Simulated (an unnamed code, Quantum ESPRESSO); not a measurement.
## H (I4/mmm): third-order response

Wanted: vibrational spectra of H (I4/mmm) from linear and non-linear response.

Method: DFT LDA, scalar-relativistic, plane waves, PseudoDojo norm-conserving pseudopotentials, in Quantum ESPRESSO 8.0 development, patched.

### Step 1. Set-up

It takes space group I4/mmm (No. 139, tetragonal). Conventional cell: a = 3.383 Å, b = 3.383 Å, c = 4.117 Å, α = 90.00°, β = 90.00°, γ = 90.00°. H has 1 H at 0.74 Å nearest.

Coordinates:

```cif
data_structure
_symmetry_space_group_name_H-M 'I4/mmm'
_symmetry_Int_Tables_number 139
_cell_length_a 3.3831
_cell_length_b 3.3831
_cell_length_c 4.1169
_cell_angle_alpha 90.000
_cell_angle_beta 90.000
_cell_angle_gamma 90.000
_cell_volume 47.12
loop_
_atom_site_label
_atom_site_type_symbol
_atom_site_symmetry_multiplicity
_atom_site_Wyckoff_symbol
_atom_site_fract_x
_atom_site_fract_y
_atom_site_fract_z
_atom_site_occupancy
H1 H 4 e 0.00000 0.00000 0.90986 1
```

### Step 2. A probe with smearing

Before anything dear is run, a loose run with smearing shows whether this is a metal and how far the cell is from rest.

Contents of probe.in:

```
&CONTROL
  calculation = 'scf'
  prefix      = 'x'
  outdir      = './tmp'
  pseudo_dir  = './pseudo'
  tprnfor     = .true.
  tstress     = .true.
  verbosity   = 'high'
/
&SYSTEM
  ibrav       = 0
  nat         = 2
  ntyp        = 1
  ecutwfc     = 74.0
  occupations = 'smearing'
  smearing    = 'gaussian'
  degauss     = 0.01
/
&ELECTRONS
  conv_thr         = 1.0d-07
  mixing_beta      = 0.7
  electron_maxstep = 100
/
ATOMIC_SPECIES
 H       1.0080  H.upf
CELL_PARAMETERS angstrom
    -1.691534470    1.691534470    2.058473990
     1.691534470   -1.691534470    2.058473990
     1.691534470    1.691534470   -2.058473990
ATOMIC_POSITIONS crystal
 H      0.909862290   0.909862290   0.000000000
 H      0.090137710   0.090137710   0.000000000
K_POINTS automatic
 8 8 8 0 0 0
```

Launch:

```console
> OMP_NUM_THREADS=1 mpirun -n 2 pw.x -nk 2 -in probe.in > probe.out
```

What it wrote:

```text
[banners, grids, parts of the stress and lines that vanish by symmetry left out]
Program PWSCF v.8.0dev
     Message from routine setup:
     using ibrav=0 with symmetry is DISCOURAGED, use correct ibrav instead
[...]
kinetic-energy cutoff     =      74.0000  Ry
     charge density cutoff     =     296.0000  Ry
     scf convergence threshold =      1.0E-07
[...]
Exchange-correlation= SLA-PW-NOGX-NOGC
                           (   1   4   0   0   0   0   0)
[...]
16 Sym. Ops., with inversion, found
[...]
(     0          1          0      )
                  (     0          0          1      )
[...]
(  0.0000000  1.0000000  0.0000000 )
                  (  0.0000000  0.0000000  1.0000000 )
[...]
(     1          0          0      )
                  (    -1         -1         -1      )
[...]
(  0.0000000  0.0000000 -1.0000000 )
[...]
(    -1         -1         -1      )
                  (     0          1          0      )
[...]
( -1.0000000  0.0000000  0.0000000 )
                  (  0.0000000  0.0000000 -1.0000000 )
[...]
number of k points=    59  Gaussian smearing, width (Ry)=  0.0100
[...]
End of self-consistent calculation
[...]
the Fermi energy is    -4.5566 ev
!    total energy              =      -2.28029613 Ry
[...]
convergence has been achieved in   4 iterations
[...]
atom    1 type  1   force =     0.00000000    0.00000000   -0.03566162
     atom    2 type  1   force =     0.00000000    0.00000000    0.03566162
[...]
Total force =     0.050433     Total SCF correction =     0.000073
[...]
total   stress  (Ry/bohr**3)                   (kbar)     P=        8.33
[...]
XML data file, charge density, pseudopotentials, collected wavefunctions

   JOB DONE.
```

It took 3.4 s on 2 MPI ranks of Intel Xeon Platinum 8559C (Emerald Rapids), shared host.

This step gave:

```yaml
volume_per_atom: 11.78 Å³
pressure: 0.8333 GPa
gap_on_the_k_mesh: 8.312 eV
```

A gap of 8.3 eV opens on this mesh, so the crystal is taken as an insulator; the start stands at 0.83 GPa.

### Step 3. Relaxing the cell and atoms

The relaxation runs at a cutoff a fifth above that of the response, since stress converges more slowly with the basis than frequencies do. Forces and stress are brought to rest with tight thresholds.

Contents of relax.in:

```
&CONTROL
  calculation   = 'vc-relax'
  prefix        = 'x'
  outdir        = './tmp'
  pseudo_dir    = './pseudo'
  tprnfor       = .true.
  tstress       = .true.
  forc_conv_thr = 2.0d-05
  etot_conv_thr = 1.0d-07
  nstep         = 40
/
&SYSTEM
  ibrav       = 0
  nat         = 2
  ntyp        = 1
  ecutwfc     = 89
  occupations = 'fixed'
  nbnd        = 3
/
&ELECTRONS
  conv_thr         = 1.0d-11
  mixing_beta      = 0.7
  electron_maxstep = 100
/
&IONS
/
&CELL
  press_conv_thr = 0.2
/
ATOMIC_SPECIES
 H       1.0080  H.upf
CELL_PARAMETERS angstrom
    -1.691534470    1.691534470    2.058473990
     1.691534470   -1.691534470    2.058473990
     1.691534470    1.691534470   -2.058473990
ATOMIC_POSITIONS crystal
 H      0.909862290   0.909862290   0.000000000
 H      0.090137710   0.090137710   0.000000000
K_POINTS automatic
 8 8 8 0 0 0
```

Launch:

```console
> OMP_NUM_THREADS=1 mpirun -n 2 pw.x -nk 2 -in relax.in > relax.out
```

What it wrote:

```text
[banners, grids, parts of the stress and lines that vanish by symmetry left out]
[banner, memory and clock lines left out]
Program PWSCF v.8.0dev

[...]
kinetic-energy cutoff     =      89.0000  Ry
     charge density cutoff     =     356.0000  Ry
     scf convergence threshold =      1.0E-11
[...]
energy convergence thresh.=      1.0E-07
     force convergence thresh. =      2.0E-05
     press convergence thresh. =      2.0E-01
     Exchange-correlation= SLA-PW-NOGX-NOGC
                           (   1   4   0   0   0   0   0)
[...]
16 Sym. Ops., with inversion, found
[...]
number of k points=    59
[...]
End of self-consistent calculation
[...]
highest occupied, lowest unoccupied level (ev):    -7.8360    0.4749
!    total energy              =      -2.28031619 Ry
[...]
convergence has been achieved in   6 iterations
[...]
atom    1 type  1   force =    -0.00000000    0.00000000   -0.03571229
     atom    2 type  1   force =     0.00000000    0.00000000    0.03571229
     Total force =     0.050505     Total SCF correction =     0.000000
[...]
total   stress  (Ry/bohr**3)                   (kbar)     P=        8.49
[...]
number of bfgs steps    =   0
[...]
CELL_PARAMETERS (angstrom)
[...]
ATOMIC_POSITIONS (crystal)
H                0.9052719645        0.9052719645        0.0000000000
H                0.0947280355        0.0947280355       -0.0000000000
[...]
New effective cutoffs (rho, wfc):  355.34   89.17
[...]
End of self-consistent calculation
[...]
highest occupied, lowest unoccupied level (ev):    -7.5588    0.3096
!    total energy              =      -2.28089199 Ry
[...]
convergence has been achieved in   5 iterations
[...]
atom    1 type  1   force =     0.00000000    0.00000000    0.01842721
     atom    2 type  1   force =    -0.00000000    0.00000000   -0.01842721
     Total force =     0.026060     Total SCF correction =     0.000001
[...]
total   stress  (Ry/bohr**3)                   (kbar)     P=      -15.72
[...]
number of bfgs steps    =   1
[...]
CELL_PARAMETERS (angstrom)
[...]
ATOMIC_POSITIONS (crystal)
H                0.9067753251        0.9067753251        0.0000000000
H                0.0932246749        0.0932246749       -0.0000000000
[...]
New effective cutoffs (rho, wfc):  356.07   89.33
[...]
End of self-consistent calculation
[...]
highest occupied, lowest unoccupied level (ev):    -7.6429    0.3718
!    total energy              =      -2.28121311 Ry
[...]
convergence has been achieved in   5 iterations
[...]
atom    1 type  1   force =     0.00000000    0.00000000    0.00103025
     atom    2 type  1   force =     0.00000000    0.00000000   -0.00103025
     Total force =     0.001457     Total SCF correction =     0.000000
[...]
total   stress  (Ry/bohr**3)                   (kbar)     P=       -7.67
[...]
number of bfgs steps    =   2
[...]
CELL_PARAMETERS (angstrom)
[...]
ATOMIC_POSITIONS (crystal)
[...]
New effective cutoffs (rho, wfc):  357.12   89.59
[...]
End of self-consistent calculation
[...]
highest occupied, lowest unoccupied level (ev):    -7.6425    0.3841
!    total energy              =      -2.28124667 Ry
[...]
total   stress  (Ry/bohr**3)                   (kbar)     P=       -0.57
[...]
number of bfgs steps    =  26
[...]
highest occupied, lowest unoccupied level (ev):    -6.1150    1.0681
!    total energy              =      -2.28353251 Ry
[...]
convergence has been achieved in   4 iterations
[...]
Total force =     0.000958     Total SCF correction =     0.000000
[...]
total   stress  (Ry/bohr**3)                   (kbar)     P=       -0.47
[...]
number of bfgs steps    =  27
[...]
highest occupied, lowest unoccupied level (ev):    -6.1124    1.0676
!    total energy              =      -2.28353286 Ry
[...]
convergence has been achieved in   4 iterations
[...]
atom    1 type  1   force =    -0.00000000   -0.00000000    0.00034230
     atom    2 type  1   force =     0.00000000    0.00000000   -0.00034230
     Total force =     0.000484     Total SCF correction =     0.000000
[...]
total   stress  (Ry/bohr**3)                   (kbar)     P=       -0.24
[...]
number of bfgs steps    =  28
[...]
New effective cutoffs (rho, wfc):  511.13  128.61
[...]
highest occupied, lowest unoccupied level (ev):    -6.1093    1.0675
!    total energy              =      -2.28353298 Ry
[...]
convergence has been achieved in   4 iterations
[...]
atom    1 type  1   force =     0.00000000    0.00000000   -0.00000015
     atom    2 type  1   force =    -0.00000000   -0.00000000    0.00000015
     Total force =     0.000000     Total SCF correction =     0.000000
[...]
total   stress  (Ry/bohr**3)                   (kbar)     P=       -0.00
[...]
number of bfgs steps    =  29
[...]
small trust_radius: resetting bfgs history
[...]
CELL_PARAMETERS (angstrom)
[...]
ATOMIC_POSITIONS (crystal)
[...]
New effective cutoffs (rho, wfc):  511.13  128.61
[...]
End of self-consistent calculation
[...]
highest occupied, lowest unoccupied level (ev):    -6.1093    1.0675
!    total energy              =      -2.28353298 Ry
[...]
convergence has been achieved in   1 iterations
[...]
atom    1 type  1   force =    -0.00000000   -0.00000000    0.00000012
     atom    2 type  1   force =     0.00000000    0.00000000   -0.00000012
     Total force =     0.000000     Total SCF correction =     0.000000
[...]
total   stress  (Ry/bohr**3)                   (kbar)     P=       -0.00
[...]
bfgs converged in  31 scf cycles and  30 bfgs steps
[...]
End of BFGS Geometry Optimization
     Final enthalpy           =      -2.2835329814 Ry
     File ./tmp/x.bfgs deleted, as requested
[...]
CELL_PARAMETERS (angstrom)
[...]
ATOMIC_POSITIONS (crystal)
H                0.9000819648        0.9000819648       -0.0000000000
H                0.0999180352        0.0999180352        0.0000000000
[...]
Final scf calculation at the relaxed structure.
[...]
kinetic-energy cutoff     =      89.0000  Ry
     charge density cutoff     =     356.0000  Ry
     scf convergence threshold =      1.0E-13
[...]
press convergence thresh. =      2.0E-01
     Exchange-correlation= SLA-PW-NOGX-NOGC
                           (   1   4   0   0   0   0   0)
[...]
16 Sym. Ops., with inversion, found
[...]
number of k points=    59
[...]
End of self-consistent calculation
[...]
highest occupied, lowest unoccupied level (ev):    -6.1091    1.0675
!    total energy              =      -2.28351357 Ry
[...]
convergence has been achieved in   8 iterations
[...]
atom    1 type  1   force =     0.00000000    0.00000000   -0.00001684
     atom    2 type  1   force =    -0.00000000   -0.00000000    0.00001684
     Total force =     0.000024     Total SCF correction =     0.000000
[...]
total   stress  (Ry/bohr**3)                   (kbar)     P=        0.08
[...]
XML data file, charge density, pseudopotentials, collected wavefunctions
```

Elapsed: 32 s, on 2 MPI ranks.

Relaxation path (22 of 32):

```csv
step,energy less that of the first step (eV),largest force (eV/Å),volume (Å³)
1,0.0000,0.9182,23.56
2,-0.0078,0.4738,23.66
4,-0.0127,0.0373,23.44
5,-0.0133,0.0809,23.28
7,-0.0155,0.1651,22.73
8,-0.0174,0.2161,22.24
10,-0.0243,0.3597,20.49
11,-0.0296,0.4672,19.00
13,-0.0373,0.6066,15.67
14,-0.0401,0.4398,15.29
16,-0.0432,0.0102,15.25
17,-0.0432,0.0182,15.25
19,-0.0432,0.0282,15.24
20,-0.0433,0.0330,15.23
22,-0.0433,0.0432,15.22
23,-0.0434,0.0481,15.21
25,-0.0436,0.0510,15.20
26,-0.0437,0.0396,15.20
28,-0.0438,0.0174,15.24
29,-0.0438,0.0088,15.24
31,-0.0438,0.0000,15.24
32,-0.0435,0.0004,15.24
```

```csv
cell as run,before,after,change
a (Å),3.156,2.769,-12.3 %
b (Å),3.156,2.769,-12.3 %
c (Å),3.156,2.769,-12.3 %
α (°),115.18,118.95,+3.3 %
β (°),115.18,118.95,+3.3 %
γ (°),98.58,91.82,-6.9 %
volume (Å³/atom),11.78,7.62,-35.3 %
```

The atoms that moved most (Å, as changes of fractional coordinates times the final cell):

```csv
atom,dx,dy,dz,length
H1,0.000,0.000,-0.038,0.038
H2,0.000,0.000,0.038,0.038
```

Final coordinates:

```cif
data_structure
_symmetry_space_group_name_H-M 'P 1'
_symmetry_Int_Tables_number 1
_cell_length_a 2.7691
_cell_length_b 2.7691
_cell_length_c 2.7691
_cell_angle_alpha 118.955
_cell_angle_beta 118.955
_cell_angle_gamma 91.820
_cell_volume 15.24
loop_
_atom_site_label
_atom_site_type_symbol
_atom_site_fract_x
_atom_site_fract_y
_atom_site_fract_z
_atom_site_occupancy
H1 H 0.90008 0.90008 0.00000 1
H2 H 0.09992 0.09992 0.00000 1
```

The last row of the table of steps is pw.x's closing run on a basis chosen anew for the final cell, so its energy can jump.

This step gave:

| Item | Value |
| --- | --- |
| volume per atom | 7.622 Å³ |
| pressure | 0.008667 GPa |
| gap on the k-mesh | 7.177 eV |

The volume changes by -35.3 % from the cell with which this run began.

### Step 4. Self-consistent run for the response

Perturbation theory inherits every error of the wavefunctions, so the threshold is set near the limit of the arithmetic. With a gap, occupations are fixed, which also allows the response to an electric field.

Contents of scf.in:

```
&CONTROL
  calculation = 'scf'
  prefix      = 'x'
  outdir      = './tmp'
  pseudo_dir  = './pseudo'
  tprnfor     = .true.
  tstress     = .true.
/
&SYSTEM
  ibrav       = 0
  nat         = 2
  ntyp        = 1
  ecutwfc     = 74.0
  occupations = 'fixed'
  nbnd        = 3
/
&ELECTRONS
  conv_thr         = 1.0d-12
  mixing_beta      = 0.7
  electron_maxstep = 100
/
ATOMIC_SPECIES
 H       1.0080  H.upf
CELL_PARAMETERS angstrom
    -1.406386117    1.406386117    1.926728586
     1.406386117   -1.406386117    1.926728586
     1.406386117    1.406386117   -1.926728586
ATOMIC_POSITIONS crystal
 H      0.900081965   0.900081965   0.000000000
 H      0.099918035   0.099918035   0.000000000
K_POINTS automatic
 8 8 8 0 0 0
```

Launch:

```console
> OMP_NUM_THREADS=1 mpirun -n 2 pw.x -nk 2 -in scf.in > scf.out
```

What it wrote:

```text
[banners, grids, parts of the stress and lines that vanish by symmetry left out]
[banner, memory and clock lines left out]
Program PWSCF v.8.0dev

[...]
kinetic-energy cutoff     =      74.0000  Ry
     charge density cutoff     =     296.0000  Ry
     scf convergence threshold =      1.0E-12
[...]
Exchange-correlation= SLA-PW-NOGX-NOGC
                           (   1   4   0   0   0   0   0)
[...]
16 Sym. Ops., with inversion, found
[...]
number of k points=    59
[...]
End of self-consistent calculation
[...]
highest occupied, lowest unoccupied level (ev):    -6.1090    1.0676
!    total energy              =      -2.28349386 Ry
[...]
convergence has been achieved in   7 iterations
[...]
atom    1 type  1   force =     0.00000000    0.00000000   -0.00002098
     atom    2 type  1   force =     0.00000000    0.00000000    0.00002098
     Total force =     0.000030     Total SCF correction =     0.000000
[...]
total   stress  (Ry/bohr**3)                   (kbar)     P=       -0.27
[...]
XML data file, charge density, pseudopotentials, collected wavefunctions
```

It took 2 s on 2 MPI ranks.

Read from the output:

| Quantity | Value |
| --- | --- |
| pressure | -0.02667 GPa |

The cell stands at -0.027 GPa, close enough for phonons.

(Part 1 of 3 ends here.)

[Host names and launcher messages were left out of these logs when they were recorded.]

[Logs are printed without paths, hosts, clocks, repeated set-up lines and the standing remarks that a program may print on its own settings, such as how far it seeks lower states.]

[Hosts, paths, dates, database ids (printed as entryN), source tags and the programs' standing remarks are cut or masked in the printed files.]
